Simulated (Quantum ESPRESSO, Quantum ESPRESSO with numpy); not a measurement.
**Carriers in CdSe**

Aim: where do the bands of CdSe have their extrema, how heavy are electrons and holes, and what Seebeck coefficient follows?

Calculated with Quantum ESPRESSO 7.5; DFT LDA, scalar-relativistic, plane waves, GBRV ultrasoft pseudopotentials.

Report form: the programs' logs are mostly left out.

## 1. Starting point

The structure is cubic, space group F-43m (No. 216). The conventional cell has a = 6.141 Å, b = 6.141 Å, c = 6.141 Å, α = 90.00°, β = 90.00°, γ = 90.00°. Nearest to Cd lie 4 Se at 2.66 Å. Nearest to Se lie 4 Cd at 2.66 Å. Farther neighbours and most contacts between anions are not listed.

## 2. A first look on a coarse mesh

A coarse mesh with broad smearing shows cheaply whether there is a gap and how far the cell is from rest. The later settings follow from it.

probe.in reads:

```
&CONTROL
  calculation = 'scf'
  prefix      = 'x'
  outdir      = './tmp'
  pseudo_dir  = './pseudo'
  tprnfor     = .true.
  tstress     = .true.
  verbosity   = 'high'
/
&SYSTEM
  ibrav       = 0
  nat         = 2
  ntyp        = 2
  ecutwfc     = 40.0
  ecutrho     = 240.0
  occupations = 'smearing'
  smearing    = 'gaussian'
  degauss     = 0.01
/
&ELECTRONS
  conv_thr         = 1.0d-07
  mixing_beta      = 0.7
  electron_maxstep = 100
/
ATOMIC_SPECIES
 Cd    112.4140  Cd.upf
 Se     78.9710  Se.upf
CELL_PARAMETERS angstrom
     0.000000000    3.070271000    3.070271000
     3.070271000    0.000000000    3.070271000
     3.070271000    3.070271000    0.000000000
ATOMIC_POSITIONS crystal
 Cd     0.000000000   0.000000000   0.000000000
 Se     0.750000000   0.750000000   0.750000000
K_POINTS automatic
 6 6 6 0 0 0
```

Run with:

```sh
OMP_NUM_THREADS=1 mpirun -n 4 pw.x -nk 4 -in probe.in > probe.out
```

It took 3.4 s on 4 MPI ranks of Arm Neoverse V1, shared host; peak memory 0.08 GiB.

This step gave:

* free energy: -2146.7548 eV
* energy per atom: -1073.3772 eV
* volume per atom: 28.94 Å³
* pressure: -3.198 GPa
* gap on the ground-state mesh: 0.2423 eV

The cell starts stretched (-3.2 GPa), and the mesh shows a gap of 0.24 eV.

## 3. Relaxation

Gaps and masses hang on the geometry, which is therefore relaxed at this level first.

relax.in reads:

```
&CONTROL
  calculation   = 'vc-relax'
  prefix        = 'x'
  outdir        = './tmp'
  pseudo_dir    = './pseudo'
  tprnfor       = .true.
  tstress       = .true.
  forc_conv_thr = 2.0d-05
  etot_conv_thr = 1.0d-07
  nstep         = 40
/
&SYSTEM
  ibrav       = 0
  nat         = 2
  ntyp        = 2
  ecutwfc     = 40.0
  ecutrho     = 240.0
  occupations = 'smearing'
  smearing    = 'gaussian'
  degauss     = 0.002
/
&ELECTRONS
  conv_thr         = 1.0d-11
  mixing_beta      = 0.7
  electron_maxstep = 100
/
&IONS
/
&CELL
  press_conv_thr = 0.1
/
ATOMIC_SPECIES
 Cd    112.4140  Cd.upf
 Se     78.9710  Se.upf
CELL_PARAMETERS angstrom
     0.000000000    3.070271000    3.070271000
     3.070271000    0.000000000    3.070271000
     3.070271000    3.070271000    0.000000000
ATOMIC_POSITIONS crystal
 Cd     0.000000000   0.000000000   0.000000000
 Se     0.750000000   0.750000000   0.750000000
K_POINTS automatic
 10 10 10 0 0 0
```

Run with:

```sh
OMP_NUM_THREADS=1 mpirun -n 4 pw.x -nk 4 -in relax.in > relax.out
```

Wall time 45 s (4 MPI ranks); peak memory 0.08 GiB; 3 min of CPU time.

Relaxation path:

```csv
step,energy less that of the first step (eV),largest force (eV/Å),volume (Å³)
1,0.0000,0.0000,57.88
2,-0.0170,0.0000,56.93
3,-0.0330,0.0000,55.52
4,-0.0369,0.0000,54.32
5,-0.0369,0.0000,54.41
6,-0.0369,0.0000,54.41
7,-0.0339,0.0000,54.41
```

```csv
"conventional cell, symmetrised",before,after,change
a (Å),6.141,6.015,-2.0 %
b (Å),6.141,6.015,-2.0 %
c (Å),6.141,6.015,-2.0 %
volume (Å³/atom),28.94,27.20,-6.0 %
```

Final coordinates:

```
CELL_PARAMETERS angstrom
0.00000 3.00751 3.00751
3.00751 0.00000 3.00751
3.00751 3.00751 0.00000
ATOMIC_POSITIONS crystal
Cd 0.00000 0.00000 0.00000
Se 0.75000 0.75000 0.75000
```

Numbers from this step:

```
free energy                  : -2146.7945 eV
energy per atom              : -1073.3972 eV
volume per atom              : 27.20 Å³
pressure                     : -0.1400 GPa
gap on the ground-state mesh : 0.3647 eV
```

The cell shrank by 6.0 % in volume.

## 4. Ground state

The self-consistent density of the unstrained cell, on which its band runs build.

scf.in reads:

```
&CONTROL
  calculation = 'scf'
  prefix      = 'x'
  outdir      = './tmp'
  pseudo_dir  = './pseudo'
  tprnfor     = .true.
  tstress     = .true.
/
&SYSTEM
  ibrav       = 0
  nat         = 2
  ntyp        = 2
  ecutwfc     = 40.0
  ecutrho     = 240.0
  occupations = 'smearing'
  smearing    = 'gaussian'
  degauss     = 0.002
/
&ELECTRONS
  conv_thr         = 1.0d-12
  mixing_beta      = 0.7
  electron_maxstep = 100
/
ATOMIC_SPECIES
 Cd    112.4140  Cd.upf
 Se     78.9710  Se.upf
CELL_PARAMETERS angstrom
     0.000000000    3.007511480    3.007511480
     3.007511480    0.000000000    3.007511480
     3.007511480    3.007511480    0.000000000
ATOMIC_POSITIONS crystal
 Cd     0.000000000   0.000000000   0.000000000
 Se     0.750000000   0.750000000   0.750000000
K_POINTS automatic
 10 10 10 0 0 0
```

Run with:

```sh
OMP_NUM_THREADS=1 mpirun -n 4 pw.x -nk 4 -in scf.in > scf.out
```

Elapsed: 11 s, on 4 MPI ranks; peak memory 0.08 GiB; 44 s of CPU time.

At this level the gap is 0.36 eV on the k-mesh of the self-consistent run, which can miss the band edges.

## 5. Band mesh and path

A mesh of 20×20×20 points at fixed density shows where the extrema lie and feeds the interpolation.

nscf.in, as its differences from scf.in of step 4:

```diff
@@ -1,3 +1,4 @@
 &CONTROL
-  calculation = 'scf'
+  verbosity = 'high'
+  calculation = 'nscf'
   prefix      = 'x'
@@ -5,6 +6,5 @@
   pseudo_dir  = './pseudo'
-  tprnfor     = .true.
-  tstress     = .true.
 /
 &SYSTEM
+  nbnd = 17
   ibrav       = 0
@@ -19,2 +19,4 @@
 &ELECTRONS
+  diago_full_acc = .true.
+  diago_thr_init = 1.0d-9
   conv_thr         = 1.0d-12
@@ -34,2 +36,2 @@
 K_POINTS automatic
- 10 10 10 0 0 0
+ 20 20 20 0 0 0
```

Run with:

```sh
OMP_NUM_THREADS=1 mpirun -n 4 pw.x -nk 4 -in nscf.in > nscf.out
```

Wall time 45 s (4 MPI ranks); peak memory 0.08 GiB.

Numbers from this step:

| Quantity | Value |
| --- | --- |
| gap on the band mesh | 0.3646 eV |

## 6. Bands along a path

The levels are followed along a path through the zone.

A path through the symmetry points, for the eye.

bands.in, as its differences from nscf.in of step 5:

```diff
@@ -2,3 +2,3 @@
   verbosity = 'high'
-  calculation = 'nscf'
+  calculation = 'bands'
   prefix      = 'x'
@@ -35,3 +35,12 @@
  Se     0.750000000   0.750000000   0.750000000
-K_POINTS automatic
- 20 20 20 0 0 0
+K_POINTS crystal
+ 50
+   0.000000000  0.000000000  0.000000000 1
+  -0.062500000 -0.062500000  0.000000000 1
+  -0.125000000 -0.125000000  0.000000000 1
+  -0.187500000 -0.187500000  0.000000000 1
+  -0.250000000 -0.250000000  0.000000000 1
+  -0.312500000 -0.312500000  0.000000000 1
+  -0.375000000 -0.375000000  0.000000000 1
+  -0.437500000 -0.437500000  0.000000000 1
+      [... 42 more points cut here ...]
```

Run with:

```sh
OMP_NUM_THREADS=1 mpirun -n 4 pw.x -nk 4 -in bands.in > bands.out
```

Run time: 9.5 s. Hardware: 4 MPI ranks; peak memory 0.09 GiB; 38 s of CPU time.

Electronic bands along the path, in eV, zero at the Fermi or highest occupied level of the dense run; v1 is the highest filled band, c1 the lowest empty one:

```csv
point,v3,v2,v1,c1,c2
Γ,-0.19,-0.19,-0.19,0.17,5.58
halfway,-2.92,-1.33,-1.33,2.96,3.82
X,-4.54,-2.22,-2.22,2.68,3.43
halfway,-4.52,-2.52,-2.12,2.97,3.82
U,-4.49,-2.94,-1.85,3.32,4.88
jump to K,-4.49,-2.94,-1.85,3.32,4.88
halfway,-3.33,-1.73,-0.66,2.85,5.34
Γ,-0.19,-0.19,-0.19,0.17,5.58
halfway,-3.05,-0.64,-0.64,1.92,5.62
L,-4.91,-1.02,-1.02,1.99,6.14
halfway,-4.63,-2.35,-1.54,3.56,5.08
W,-4.46,-2.63,-2.61,4.83,4.87
halfway,-4.50,-2.44,-2.42,3.45,4.02
X,-4.54,-2.22,-2.22,2.68,3.43
```

On this path the gap is direct, 0.36 eV, with the valence top at Γ and the conduction bottom at Γ.

## 7. Effective masses

The curvature is taken from levels at small steps around each extremum, in 13 directions and at two step lengths.

Edit bands.in of step 6 so:

```diff
@@ -36,11 +36,11 @@
 K_POINTS crystal
- 50
+ 106
    0.000000000  0.000000000  0.000000000 1
-  -0.062500000 -0.062500000  0.000000000 1
-  -0.125000000 -0.125000000  0.000000000 1
-  -0.187500000 -0.187500000  0.000000000 1
-  -0.250000000 -0.250000000  0.000000000 1
-  -0.312500000 -0.312500000  0.000000000 1
-  -0.375000000 -0.375000000  0.000000000 1
-  -0.437500000 -0.437500000  0.000000000 1
-      [... 42 more points cut here ...]
+   0.000000000  0.003829283  0.003829283 1
+   0.003829283  0.000000000  0.003829283 1
+   0.003829283  0.003829283  0.000000000 1
+   0.002707712  0.002707712  0.005415423 1
+  -0.002707712  0.002707712  0.000000000 1
+   0.002707712  0.005415423  0.002707712 1
+  -0.002707712  0.000000000  0.002707712 1
+      [... 98 more points cut here ...]
```

The job ended after 18 s (4 MPI ranks; peak memory 0.09 GiB; 70 s of CPU time).

Numbers from this step:

```
gap                             : 0.3646 eV
least direct gap at the extrema : 0.3646 eV
```

Principal masses from central differences at 0.008 and 0.03 1/Å; none where several bands meet, where no mass tensor could be fitted or where the gap at the point is too small for a parabola; 0.04 and 0.08 1/Å away from Γ, extrapolated to zero step, since the plane-wave count jumps with k. Band extrema:

```csv
band,point,k1,k2,k3,valleys in the zone,degeneracy,E - E_VBM (eV),direct gap there (eV),m1 (m_e),m2 (m_e),m3 (m_e),DOS mass of one valley (m_e),conductivity mass (m_e),non-parabolicity (1/eV)
conduction,Γ,0,0,0,1,1,0.3646,0.3646,0.0367,0.0367,0.0367,0.0367,0.0367,2.5
valence,Γ,0,0,0,1,3,0,0.3646,-,-,-,-,-,-
```

Cartesian directions of the cell. Directional masses, by row:

```csv
band,point,branch from the edge,offset from the edge (eV),m along 100 (m_e),m along 010 (m_e),m along 001 (m_e),m along 110 (m_e),m along 101 (m_e),m along 011 (m_e),m along 111 (m_e)
conduction,Γ,1,0,0.0367,0.0367,0.0367,0.0368,0.0368,0.0368,0.0368
valence,Γ,1,0,0.58,0.58,0.58,2.72,2.72,2.72,1.26
valence,Γ,2,0,0.58,0.58,0.58,0.582,0.582,0.582,1.26
valence,Γ,3,0,0.0372,0.0372,0.0372,0.0355,0.0355,0.0355,0.035
```

The band alignment (eV, zero at the valence-band maximum):

```csv
,energy (eV)
conduction Γ,0.36
valence Γ,0.00
valence Γ,0.00
valence Γ,0.00
```

The refined gap is 0.365 eV, within a few meV of the value on the ground-state mesh. The valence top is threefold here, which spin–orbit coupling would split.

## 8. Boltzmann transport at constant relaxation time

Boltzmann transport with one relaxation time: doping only moves the chemical potential, and τ drops out of the Seebeck and Hall coefficients.

This step: DFT LDA, scalar-relativistic, plane waves, GBRV ultrasoft pseudopotentials (Quantum ESPRESSO with numpy post-processing).

This step gave:

* hole density-of-states mass at 300 K: 1.79 m_e, all valleys
* electron density-of-states mass at 300 K: 0.0543 m_e, all valleys; rough where light
* gap used: 0.3646 eV

Rigid bands, constant relaxation time; rows that the mesh does not resolve are left out; x, y and z agree. Transport, by row:

```csv
T (K),"doping (cm^-3, + holes)",mu - E_VBM (eV),S x (uV/K),sigma/tau x (1/(Ω m s)),kappa_e/tau x (W/(m K s)),S² sigma/tau x (W/(m K² s)),"R_H, B along z (cm³/C)",Lorenz number (1e-8 V²/K²),conductivity mass (m_e),minority/majority carriers,mean S with tau ~ 1/DOS (uV/K)
300,-3.00e20,1.416,-12.5,2.96e19,2.16e14,4.61e9,-0.0198,2.43,0.286,3.20e-25,2.4
300,-1.00e20,1.067,-17.5,1.45e19,1.07e14,4.41e9,-0.0616,2.46,0.195,7.20e-19,3.4
300,-3.00e19,0.7916,-24.6,6.81e18,4.99e13,4.12e9,-0.21,2.44,0.124,1.00e-13,-0.6
300,1.00e17,0.1654,752.2,4.28e15,7.95e10,2.42e9,70.6,6.19,0.659,0.0014,-407.1
300,1.00e18,0.1058,580.7,4.21e16,2.33e11,1.42e10,8.49,1.84,0.67,1.40e-5,493.4
300,3.00e18,0.0771,486.4,1.26e17,6.83e11,2.99e10,2.83,1.8,0.669,1.60e-6,434.1
300,1.00e19,0.045,383.3,4.22e17,2.28e12,6.20e10,0.843,1.8,0.668,1.40e-7,336.1
300,3.00e19,0.0139,290.3,1.27e18,6.92e12,1.07e11,0.276,1.81,0.664,1.40e-8,246.5
300,1.00e20,-0.0266,191.7,4.29e18,2.40e13,1.58e11,0.0794,1.87,0.657,8.50e-10,155.3
300,3.00e20,-0.0803,111.8,1.28e19,7.91e13,1.60e11,0.0251,2.06,0.659,3.50e-11,82.3
300,1.00e21,-0.1884,54.7,4.04e19,2.80e14,1.21e11,0.00671,2.31,0.698,1.60e-13,33.4
600,-3.00e20,1.41,-24.9,2.94e19,4.26e14,1.82e10,-0.0199,2.42,0.288,8.60e-13,4.2
600,-1.00e20,1.058,-34.7,1.44e19,2.10e14,1.73e10,-0.0623,2.44,0.196,2.30e-9,5.4
600,-3.00e19,0.7796,-49.6,6.66e18,9.44e13,1.64e10,-0.213,2.36,0.127,1.70e-6,-3.3
600,-1.00e19,0.5982,-81.3,3.06e18,4.03e13,2.02e10,-0.644,2.2,0.0922,1.70e-4,-15.3
600,-1.00e18,0.3866,-203.3,4.48e17,7.98e12,1.85e10,-5.72,2.97,-,0.092,-165.7
600,-1.00e17,0.3269,-214,1.89e17,1.04e13,8.67e9,-13,9.16,-,0.76,-243.6
600,1.00e17,0.3123,-188.7,1.55e17,1.21e13,5.52e9,-15,13.1,-,0.77,-264
600,1.00e18,0.262,92.5,1.03e17,1.77e13,8.81e8,-12.7,28.7,-,0.12,-338.8
600,3.00e18,0.2106,421,1.49e17,1.33e13,2.64e10,-0.769,14.9,0.577,0.016,-388.8
600,1.00e19,0.1484,450.6,4.26e17,8.67e12,8.64e10,0.633,3.39,0.663,0.0015,-215.7
600,3.00e19,0.0898,370.7,1.26e18,1.49e13,1.73e11,0.245,1.98,0.672,1.60e-4,161
600,1.00e20,0.0209,270.8,4.18e18,4.63e13,3.06e11,0.0738,1.85,0.675,1.30e-5,212.2
600,3.00e20,-0.0544,183.3,1.24e19,1.43e14,4.17e11,0.0238,1.93,0.681,1.00e-6,141.8
600,1.00e21,-0.1766,103.3,3.97e19,5.07e14,4.24e11,0.0065,2.13,0.71,2.80e-8,68.6
900,-1.00e20,1.044,-52,1.41e19,3.08e14,3.83e10,-0.0635,2.42,0.199,4.90e-6,5.9
900,-3.00e19,0.7596,-75.8,6.40e18,1.33e14,3.67e10,-0.219,2.31,0.132,6.30e-4,-7.8
900,-1.00e19,0.5743,-116.1,2.88e18,6.14e13,3.88e10,-0.647,2.37,0.0998,0.02,-49
900,-3.00e18,0.4539,-148.4,1.33e18,5.10e13,2.93e10,-1.56,4.26,-,0.25,-114.5
900,-1.00e18,0.4117,-141.1,9.70e17,6.04e13,1.93e10,-2.12,6.92,-,0.63,-145.4
900,-1.00e17,0.3933,-127.4,8.48e17,6.71e13,1.38e10,-2.36,8.8,-,0.96,-160
900,1.00e17,0.3893,-123.2,8.24e17,6.88e13,1.25e10,-2.41,9.27,-,0.96,-163.1
900,1.00e18,0.3722,-99.3,7.34e17,7.64e13,7.23e9,-2.57,11.6,-,0.64,-177.3
900,3.00e18,0.3395,-20.6,6.16e17,9.16e13,2.63e8,-2.58,16.5,-,0.3,-205.8
900,1.00e19,0.2687,246.5,6.29e17,9.70e13,3.82e10,-0.895,17.1,-,0.053,-264.6
900,3.00e19,0.1856,376.8,1.30e18,6.46e13,1.84e11,0.102,5.53,0.655,0.0067,-270.9
900,1.00e20,0.0874,317.7,4.07e18,8.09e13,4.11e11,0.0654,2.21,0.693,5.80e-4,7.7
900,3.00e20,-0.0126,231.5,1.20e19,2.10e14,6.45e11,0.0224,1.94,0.703,5.30e-5,152.2
900,1.00e21,-0.1554,143.2,3.88e19,7.14e14,7.96e11,0.00625,2.05,0.727,2.50e-6,97.8
```

Mean of the diagonal. Table of Seebeck coefficient by p-type doping:

```csv
p-type doping (cm^-3),300 K (μV/K),600 K (μV/K),900 K (μV/K)
1.0e17,752,-189,-123
1.0e18,581,92.5,-99.3
3.0e18,486,421,-20.6
1.0e19,383,451,246
3.0e19,290,371,377
1.0e20,192,271,318
3.0e20,112,183,232
1.0e21,54.7,103,143
```

Density of states against energy, zero at the valence-band maximum; read off at these points:

```csv
energy (eV),density of states (states/eV/cell)
-1.50,1.98
-1.44,2.08
-1.40,1.94
-1.30,1.92
-1.20,1.93
-1.10,1.91
-1.00,1.95
-0.90,1.92
-0.80,1.65
-0.70,1.28
-0.60,1.04
-0.50,0.882
-0.40,0.722
-0.30,0.588
-0.20,0.452
-0.10,0.304
0.00,0.025
0.10,0
0.20,0
0.30,0
0.40,0.001
0.50,0.002
0.60,0.00700
0.70,0.00800
0.80,0.005
0.90,0.011
1.00,0.009
1.10,0.026
1.20,0.0170
1.30,0.033
1.40,0.0310
1.50,0.054
1.60,0.056
1.70,0.0800
1.80,0.087
```

The hot, lightly doped rows show conduction by both carriers. Its onset is set by the gap, which a semilocal level does not get right.

Settings: bands on 20×20×20 points, 1607 star functions (5 a point), sums on 120×120×120; no shift of the gap.

The thermal density-of-states mass of electrons, 0.054 mₑ, differs from 0.037 mₑ from the curvature and the valley count: the sum on the mesh is rough for so light a band.

## 9. Results

```json
{
  "gap": "0.365 eV, direct",
  "valence-band maximum": "Γ",
  "conduction-band minimum": "Γ",
  "electron masses (mₑ)": "0.0367, 0.0367, 0.0367",
  "hole masses along [100], from the top branch down (mₑ)": "0.58, 0.58, 0.0372",
  "hole masses along [111], from the top branch down (mₑ)": "1.26, 1.26, 0.035",
  "Seebeck coefficient at 300 K, p-type 1e19 cm⁻³ (x, y, z)": "383, 383, 383 µV/K"
}
```

**Reading.** CdSe has a direct gap of 0.36 eV at this level, from Γ to Γ, with conductivity masses of 0.037 mₑ (from the curvature) for electrons and 0.67 mₑ (thermal average) for holes. The conduction valley is nearly isotropic. It turns non-parabolic quickly (2.5 per eV), so the mass rises with filling. The valence top is 3-fold degenerate, so holes have several branches whose masses depend on direction. Spin–orbit coupling, left out here, would split a branch off, which lowers the hole density of states and the p-type Seebeck coefficient. At 1e20 cm⁻³ and 300 K the power factor over τ is larger for holes, by a factor of 36; equal relaxation times are assumed, which favours heavy bands. At low doping and high temperature, carriers excited across this gap cut the Seebeck coefficient and raise the Lorenz number. In a two-band k·p picture mₑ/m* = 1 + E_P/E_g, which gives a Kane energy of 10 eV: the mass scales with the gap, so a level that opens the gap makes the electrons heavier. Semilocal functionals usually give gaps that are too small, and light masses that are too light along with them. Spin–orbit coupling is left out, which can shift and split bands of the heavier elements.

[Launcher and loader lines and one remark on files are left out of these logs.]

[Logs are printed without paths, hosts, clocks, repeated set-up lines and the standing remarks that a program may print on its own settings, such as how far it seeks lower states.]

[Hosts, paths, dates, database ids (printed as entryN), source tags and the programs' standing remarks are cut or masked in the printed files.]
